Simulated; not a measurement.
## Formation energy and levels of the hydrogen on a lattice site H_F in NaF (Fm-3m)

Charge states of H_F in NaF (Fm-3m), set against the band edges. Model: a cell of 54 host atoms with 1 F taken out and 1 H put in.

Main program and level: unnamed code; place-levels on HSE06 runs: charge-transition levels and formation energies with image-charge correction and potential alignment at the atomic sites.

## (1) Starting point

The cell holds 54 atoms: 27 Na, 26 F and 1 H. Cell: a = 9.816 Å, b = 9.816 Å, c = 9.816 Å, α = 60.0°, β = 60.0°, γ = 60.0°. It derives from NaF (space group Fm-3m). Nearest the centre at fractional (0.500, 0.500, 0.500): H28 at 0.00 Å, Na51 at 2.31 Å, Na47 at 2.31 Å, Na35 at 2.31 Å, Na29 at 2.31 Å, Na45 at 2.31 Å, Na33 at 2.31 Å, F26 at 3.27 Å.

As a file:

```xyz
54
Lattice="0.0000 6.9412 6.9412 6.9412 0.0000 6.9412 6.9412 6.9412 0.0000" Properties=species:S:1:pos:R:3 pbc="T T T"
Na    0.0000    0.0000    0.0000
F     2.3137    2.3137    2.3137
Na    2.3137    2.3137    0.0000
F     4.6275    4.6275    2.3137
Na    4.6275    4.6275    0.0000
F     6.9412    6.9412    2.3137
Na    2.3137    0.0000    2.3137
F     4.6275    2.3137    4.6275
Na    4.6275    2.3137    2.3137
F     6.9412    4.6275    4.6275
Na    6.9412    4.6275    2.3137
F     9.2550    6.9412    4.6275
Na    4.6275    0.0000    4.6275
F     6.9412    2.3137    6.9412
Na    6.9412    2.3137    4.6275
F     9.2550    4.6275    6.9412
Na    9.2550    4.6275    4.6275
F    11.5687    6.9412    6.9412
Na    0.0000    2.3137    2.3137
F     2.3137    4.6275    4.6275
Na    2.3137    4.6275    2.3137
F     4.6275    6.9412    4.6275
Na    4.6275    6.9412    2.3137
F     6.9412    9.2550    4.6275
Na    2.3137    2.3137    4.6275
F     4.6275    4.6275    6.9412
Na    4.6275    4.6275    4.6275
H     6.9412    6.9412    6.9412
Na    6.9412    6.9412    4.6275
F     9.2550    9.2550    6.9412
Na    4.6275    2.3137    6.9412
F     6.9412    4.6275    9.2550
Na    6.9412    4.6275    6.9412
F     9.2550    6.9412    9.2550
Na    9.2550    6.9412    6.9412
F    11.5687    9.2550    9.2550
Na    0.0000    4.6275    4.6275
F     2.3137    6.9412    6.9412
Na    2.3137    6.9412    4.6275
F     4.6275    9.2550    6.9412
Na    4.6275    9.2550    4.6275
F     6.9412   11.5687    6.9412
Na    2.3137    4.6275    6.9412
F     4.6275    6.9412    9.2550
Na    4.6275    6.9412    6.9412
F     6.9412    9.2550    9.2550
Na    6.9412    9.2550    6.9412
F     9.2550   11.5687    9.2550
Na    4.6275    4.6275    9.2550
F     6.9412    6.9412   11.5687
Na    6.9412    6.9412    9.2550
F     9.2550    9.2550   11.5687
Na    9.2550    9.2550    9.2550
F    11.5687   11.5687   11.5687
```

The host's dielectric constants go in as inputs: 1.90 for the electrons alone, 5.29 with the ions, computed on the host (DFPT, PBEsol).

The cell's shortest repeat is 9.8 Å.

## (2) The runs of each charge state

Levels follow from differences of total energies between charge states, each relaxed by itself.

Random displacements of about 0.05 Å break the site symmetry at the start, so that the relaxation can reach a distorted minimum if there is one. Forces are taken at one point at (¼, ¼, ¼). The cell holds 1 electron more than the neutral one, with a uniform background that keeps it neutral on the whole. The electron count is odd, so at least one spin is unpaired; this run locks the moment at 1 μB.

One state's input; the others differ in charge, spin, start and seed, and in occupations where the table says so.

qm1_M1.relax/input.yaml

```yaml
crystal:
  lattice:
    - [0.0, 2.31374787, 2.31374787]
    - [2.31374787, 0.0, 2.31374787]
    - [2.31374787, 2.31374787, 0.0]
  atoms:
    - { symbol: Na, position: [0.0, 0.0, 0.0] }
    - { symbol: F, position: [0.5, 0.5, 0.5] }
  supercell: [3, 3, 3]
  defects: [{ substitution: { at: 27, symbol: H } }]
total_charge: -1
basis:
  ecutwfc: 420
  xc_grid: 2
hamiltonian:
  xc: pbesol
kpoints:
  mp_grid: { grid: [1, 1, 1], shift: [0.25, 0.25, 0.25] }
magnetization:
  spin_polarized: true
  initial_magnetization: 1
  spin_locking: { lock_magnetization: hard }
scf:
  occupations: { method: fixed }
  max_iter: 100
output:
  forces: true
  charged_corrections:
    epsilon: 1.9
    static_epsilon: 5.29
    defect_position: [0.5, 0.5, 0.5]
relax:
  f_tol: 0.02
  max_steps: 60
  random_displacement: { amplitude: 0.05, seed: 7057 }
checkpoint:
  write: "../qm1_M1.relax.run"
  compress: false
  write_wavefunctions: true
  write_every: 100000
```

The run is started by

```console
$ dft run input.yaml --threads 32 --pin off --max-ram 84787MiB --backend cuda --events-out ev --progress --plain --runs-dir out --max-vram 78GiB
```

Exact exchange opens the gap and lessens the self-interaction that spreads bound carriers; this run is a single point that starts from the saved hybrid relaxation.

The run of this state that the levels use, under HSE06:

qm1_M1.hybq/input.yaml

```yaml
crystal:
  checkpoint: "../qm1_M1.hrelax.run"
  host: checkpoint
total_charge: -1
basis:
  ecutwfc: 420
  xc_grid: 2
hamiltonian:
  xc: hse06
kpoints:
  mp_grid: { grid: [1, 1, 1], shift: [0.25, 0.25, 0.25] }
magnetization:
  spin_polarized: true
  initial_magnetization: 1
  spin_locking: { lock_magnetization: hard }
scf:
  occupations: { method: fixed }
  max_iter: 100
output:
  forces: true
  charged_corrections:
    epsilon: 1.9
    static_epsilon: 5.29
    defect_position: [0.5, 0.5, 0.5]
  eigenvalues: true
checkpoint:
  read: "../qm1_M1.hrelax.run"
  write: "../qm1_M1.hybq.run"
  compress: false
  write_wavefunctions: false
  write_every: 100000
```

Relaxations under PBEsol at one point at (¼, ¼, ¼); times on 1 × NVIDIA GB200 with 32 threads of Arm Neoverse V2, shared host:

```
charge  moment (μB)  occupations    outcome  steps  largest displacement against the far atoms (Å)   time
    −1            1        fixed  converged      4                                            0.02  2.9 s
     0            0        fixed  converged      4                                            0.02  2.8 s
    +1            1        fixed  converged      5                                            0.20  4.8 s
```

Relaxations under HSE06 at the zone centre alone; times on 1 × NVIDIA GB200 with 32 threads of Arm Neoverse V2, shared host:

```
charge  moment (μB)  occupations    outcome  steps  largest displacement against the far atoms (Å)   time
    −1            1        fixed  converged      1                                            0.02  5.2 s
     0            0        fixed  converged      1                                            0.02  3.7 s
    +1            1        fixed  converged      2                                            0.20  8.4 s
```

Single points under HSE06 at one point at (¼, ¼, ¼); times on 1 × NVIDIA GB200 with 32 threads of Arm Neoverse V2, shared host:

```
charge  moment (μB)  occupations    outcome   time
    −1            1        fixed  converged  8.3 s
     0            0        fixed  converged  5.4 s
    +1            1        fixed  converged  8.2 s
```

Distances (Å) from H28 to the nearest atoms after relaxation with HSE06:

```
charge  moment (μB)       1.       2.       3.       4.       5.       6.
    −1            1  Na 2.33  Na 2.33  Na 2.33  Na 2.33  Na 2.33  Na 2.34
     0            0  Na 2.33  Na 2.33  Na 2.34  Na 2.34  Na 2.34  Na 2.34
    +1            1  Na 2.51  Na 2.51  Na 2.51  Na 2.52  Na 2.52  Na 2.52
```

## (3) Levels against the band edges, HSE06, the zone centre alone

Exact exchange opens the gap and lessens the self-interaction that spreads bound carriers; this run is a single point that starts from the saved hybrid relaxation.

qm1_M1.hyb/input.yaml, as its differences from qm1_M1.hybq/input.yaml of step 2:

```diff
@@ -10,3 +10,3 @@
 kpoints:
-  mp_grid: { grid: [1, 1, 1], shift: [0.25, 0.25, 0.25] }
+  mp_grid: { grid: [1, 1, 1] }
 magnetization:
@@ -25,5 +25,7 @@
   eigenvalues: true
+  eigenstates: { localisation: true }
+  efg: {}
 checkpoint:
   read: "../qm1_M1.hrelax.run"
-  write: "../qm1_M1.hybq.run"
+  write: "../qm1_M1.hyb.run"
   compress: false
```

It took 7.2 s on 1 × NVIDIA GB200 with 32 threads of Arm Neoverse V2, shared host; peak memory 1.7 GiB.

levels.hyb.yaml

```yaml
host:
  run: host.hyb.run
states: [qm1_M1.hyb.run, q0.hyb.run, qp1_M1.hyb.run]
geometry_from:
  qm1_M1.hyb.run: qm1_M1.hrelax.run
  q0.hyb.run: q0.hrelax.run
  qp1_M1.hyb.run: qp1_M1.hrelax.run
chemical_potentials:
  F:
    energy: -805.249335
    dataset: <sha256 of the dataset>
  H:
    energy: -15.897708
    dataset: "<sha256 of the dataset>"
```

The run is started by

```console
$ dft place-levels levels.hyb.yaml -- --threads 32 --pin off --max-ram 84787MiB
```

Numbers of over 12 decimals in the logs are rounded to 6 here.

Log:

```text
(+1/0) 2.638 eV above the valence edge, 5.872 eV under the conduction edge
(0/-1) 8.569 eV above the valence edge (+8.829 eV without the band-filling correction), in the conduction band
formation energy of charge +1: +2.540 eV with the Fermi level at the valence edge
formation energy of charge 0: +5.178 eV with the Fermi level at the valence edge
formation energy of charge -1: +13.746 eV with the Fermi level at the valence edge
  edges by hse06, gap 8.509 eV; the host is sampled to repeats of 9.82 Å
[... the lines on each state left out ...]
```

Run time: 0.16 s. Hardware: 32 threads.

Under HSE06 the gap is 8.51 eV, (+1/0) 2.64, (0/−1) 8.57 (outside the gap) (with band filling) eV.

## (4) Placing the levels, HSE06, one point at (¼, ¼, ¼)

A charged cell interacts with its images and the background, and its potential has another zero than the host's. place-levels removes the first by a point-charge model, screened by the static dielectric constant since the ions have relaxed around the charge, and the second by comparing potentials at atoms far from the defect.

The host is a run of the defect-free crystal in the same cutoffs, grids and k-points, so that basis and sampling errors cancel in part in the differences. The host is run in a cell of 2 atoms on a matching mesh. Its band edges are searched through the zone by a band path, so the gap is smaller than, or equal to, that on the mesh. Chemical potentials are energies per atom of F (F2 molecule) and H (H2 molecule), run with the same functional and cutoff.

levels.hybq.yaml

```yaml
host:
  run: host.hybq.run
states: [qm1_M1.hybq.run, q0.hybq.run, qp1_M1.hybq.run]
geometry_from:
  qm1_M1.hybq.run: qm1_M1.hrelax.run
  q0.hybq.run: q0.hrelax.run
  qp1_M1.hybq.run: qp1_M1.hrelax.run
chemical_potentials:
  F:
    energy: -805.249335
    dataset: <sha256 of the dataset>
  H:
    energy: -15.897708
    dataset: "<sha256 of the dataset>"
```

The run is started by

```console
$ dft place-levels levels.hybq.yaml -- --threads 32 --pin off --max-ram 84787MiB
```

Log:

```text
[... repeated set-up lines and file paths are left out, and long positions are rounded to six places ...]
(+1/0) 2.655 eV above the valence edge, 5.849 eV under the conduction edge
[...]
formation energy of charge +1: +2.548 eV with the Fermi level at the valence edge
formation energy of charge 0: +5.203 eV with the Fermi level at the valence edge
formation energy of charge -1: +13.765 eV with the Fermi level at the valence edge
  edges by hse06, gap 8.504 eV; the host is sampled to repeats of 9.82 Å
  the defect's cells are sampled to repeats of 9.82 Å, like sampling
  charge +1: -61238.1815 eV with its correction of +0.365 eV, at epsilon 5.29, aligned at sites: -0.0846 eV, mean over 21 atomic sites at or beyond 4.91 Å from the defect at [0.5000, 0.5000, 0.5000], with -0.000000 for the charge's moments and without [...]
  charge 0: +0.000 eV for its dipole among its images, +0.000 omitted
  charge -1: -61227.7597 eV with its correction of +0.399 eV, at epsilon 5.29, aligned at sites: +0.0504 eV, mean over 21 atomic sites at or beyond 4.91 Å from the defect at [0.5000, 0.5000, 0.5000], with +0.000000 for the charge's moments and without [...]
  of the host: a hybrid's levels can ripple along a path where its exchange mesh is coarse, and an extremum then takes the crest, of which none of its warnings tells: converge the edges in the exchange mesh (kpoints.mp_grid)
  of states[2] (qp1_M1.hybq.run): how wide its charge is, is not read beside other atoms or cores, and a band state would take no correction. [...]
  of states[1] (q0.hybq.run): its alignment with the host at atomic sites is doubtful: the cell is too small to show whether the defect's potential has decayed: take a larger one
  of states[0] (qm1_M1.hybq.run): how wide its charge is, is not read beside other atoms or cores, and a band state would take no correction. [...]
```

Wall time 0.14 s (32 threads).

Under HSE06 the gap is 8.50 eV, (+1/0) 2.66, (0/−1) 8.56 (outside the gap) (with band filling) eV; the stage before (HSE06, at other k-points) gave a gap of 8.51 eV and levels within 0.02 eV of these.

Levels between the charges placed, in eV above the valence top:

```
       gap (eV)  (+1/0)  (0/−1)
HSE06      8.50    2.66    8.56
```

Corrections by state:

```
charge  moment (μB)  image terms and alignment (eV)  band filling (eV)  ε used  over the lowest of its charge, as the program ranks them, band filling apart (eV)
    +1          1.0                           0.365                  -    5.29                                                                              0.000
     0          0.0                           0.000                  -       -                                                                              0.000
    −1          1.0                           0.399             -0.468    5.29                                                                              0.000
```

From the program's caveats on the states, each cut to its opening words:

- charge +1 (1 μB), −1 (1 μB): how wide its charge is, is not read beside other atoms or cores, and a band state would take no correction
- charge +1 (1 μB), 0, −1 (1 μB): its alignment with the host at atomic sites is doubtful: the cell is too small to show whether the defect's potential has decayed: take a larger one
- charge +1 (1 μB), −1 (1 μB): flagged: stability check not made
- charge −1 (1 μB): a band-filling correction moves a carrier to the host's band edge, which changes its energy by -0.468 eV
- charge −1 (1 μB): flagged: gap may close across zone

Chemical potentials of the elements' reference phases, run alike. Formation energies (elemental references), with the Fermi level at the valence top and at the conduction bottom (gap 8.50 eV):

```
charge  at valence top (eV)  at conduction bottom (eV)  correction included (eV)
    +1                 2.55                      11.05                      0.36
     0                 5.20                       5.20                      0.00
    −1                13.77                       5.26                     -0.07
```

(Fermi level (eV), lowest formation energy (eV)): (0.00, 2.55), (0.77, 3.32), (1.54, 4.09), (2.32, 4.86), (3.09, 5.20), (3.86, 5.20), (4.64, 5.20), (5.41, 5.20), (6.19, 5.20), (6.96, 5.20), (7.73, 5.20), (8.50, 5.20)

## (5) Another choice

In this try the input is made faulty on purpose, to show what that does.

A choice is tested by changing it alone.

levels.hybq.try.yaml is levels.hybq.yaml with these lines changed:

```diff
+epsilon: 1.9
+static_epsilon: 1.9
```

The run is started by

```console
$ dft place-levels levels.hybq.try.yaml -- --threads 32 --pin off --max-ram 84787MiB
```

Log:

```text
(+1/0) 2.117 eV above the valence edge, 6.387 eV under the conduction edge
[...]
formation energy of charge +1: +3.085 eV with the Fermi level at the valence edge
formation energy of charge 0: +5.203 eV with the Fermi level at the valence edge
formation energy of charge -1: +13.765 eV with the Fermi level at the valence edge
  edges by hse06, gap 8.504 eV; the host is sampled to repeats of 9.82 Å
[... the lines on each state left out ...]
```

Wall time 0.13 s (32 threads of Arm Neoverse V2, shared host).

The change: the electronic dielectric constant for relaxed ions.

Levels in eV above the valence top; the changed ones are not the defect's:

```
           gap (eV)  (+1/0)  (0/−1)
  changed      8.50    2.12    8.56
as set up      8.50    2.66    8.56
```

The largest shift is 0.54 eV, band-filling terms included.

## (6) Levels against the band edges, PBE0 form with 0.526 exact exchange

PBE0 form with 0.526 exact exchange on the same structure is run to see how far the result rests on the functional.

qm1_M1.hyb2/input.yaml, as its differences from qm1_M1.hyb/input.yaml of step 3:

```diff
@@ -8,3 +8,3 @@
 hamiltonian:
-  xc: hse06
+  xc: { preset: pbe0, exx: 0.526 }
 kpoints:
@@ -25,7 +25,5 @@
   eigenvalues: true
-  eigenstates: { localisation: true }
-  efg: {}
 checkpoint:
   read: "../qm1_M1.hrelax.run"
-  write: "../qm1_M1.hyb.run"
+  write: "../qm1_M1.hyb2.run"
   compress: false
```

It took 6.9 s on 1 × NVIDIA GB200 with 32 threads; peak memory 1.6 GiB.

levels.hyb2.yaml

```yaml
host:
  run: host.hyb2.run
states: [qm1_M1.hyb2.run, q0.hyb2.run, qp1_M1.hyb2.run]
geometry_from:
  qm1_M1.hyb2.run: qm1_M1.hrelax.run
  q0.hyb2.run: q0.hrelax.run
  qp1_M1.hyb2.run: qp1_M1.hrelax.run
```

The run is started by

```console
$ dft place-levels levels.hyb2.yaml -- --threads 32 --pin off --max-ram 84787MiB
```

Log:

```text
(+1/0) 5.322 eV above the valence edge, 7.311 eV under the conduction edge
(0/-1) 12.062 eV above the valence edge, 0.571 eV under the conduction edge
  edges by {"exchange":"pbe","correlation":"pbe","exx":{"coeff":0.526,"omega":null}}, gap 12.633 eV; the host is sampled to repeats of 9.82 Å
[... the lines on each state left out ...]
```

Elapsed: 0.15 s, on 32 threads.

Under PBE0 form with 0.526 exact exchange the gap is 12.63 eV, (+1/0) 5.32, (0/−1) 12.06 eV.

## (7) The ladder

Levels between neighbouring charges, in eV above each run's own valence top:

```
                                                                            gap (eV)  (+1/0)  (0/−1)  GPU time a state at this stage (restarts are quicker than cold starts)
                                                  HSE06, zone centre alone      8.51    2.64    8.57                                                                   6.1 s
                                                          HSE06, (¼, ¼, ¼)      8.50    2.66    8.56                                                                   7.3 s
PBE0 form with 0.526 exact exchange on HSE06 structures, zone centre alone     12.63    5.32   12.06                                                                   6.5 s
```

## (8) Results

* gap of the host: 8.50 eV (HSE06)
* level (plus 1/0): 2.66 eV above the valence top
* level (0/minus 1): 8.56 eV above the valence top, past the conduction bottom (9.03 eV above the valence top without the band-filling term)
* lowest of the charges placed, just above the valence top (0.02 eV): +1
* lowest of the charges placed, just below the conduction bottom (0.02 eV): 0
* lowest formation energy at mid-gap of the charges run, elemental references: 5.20 eV

In words: Of the charges placed (−1, 0 and +1), the lowest changes at 2.66 eV (+1/0) above the valence top, in a gap of 8.50 eV. Charges above +1 were not placed, so these runs say nothing of levels that involve them. States placed: +1 at 1 μB; 0 at 0 μB; −1 at 1 μB. Other spin states or structures, where not listed, weren't placed. The program finds carriers beyond a band edge of the host and adds a band-filling term at charge −1 (-0.47 eV); steps to such a charge show no bound level, and a defect level inside a band would be read the same way. H is taken at its element; compounds, which aren't counted here, bound the chemical potentials and would shift these formation energies. The program doubts the alignment of potentials for at least one state, a sign that the cell is small. What this leaves open: one k-point off the zone centre stands for the whole zone; where a gas molecule sets a chemical potential or the host's formation energy, its binding is uncorrected.

[Logs are printed without paths, hosts, clocks, repeated set-up lines and the standing remarks that a program may print on its own settings, such as how far it seeks lower states.]

[Hosts, paths, dates, database ids (printed as entryN), source tags and the programs' standing remarks are cut or masked in the printed files.]

[Where a table of states has a column of steps, it counts the stored structures, which are thinned; the runs took as many ionic steps or more.]

[A defect's name tells the site on which it was built; relaxed atoms can leave that site.]

[For some hosts the program warned that the k-mesh of the response run may be too coarse for force constants and the static dielectric constant; such warnings are not shown here.]
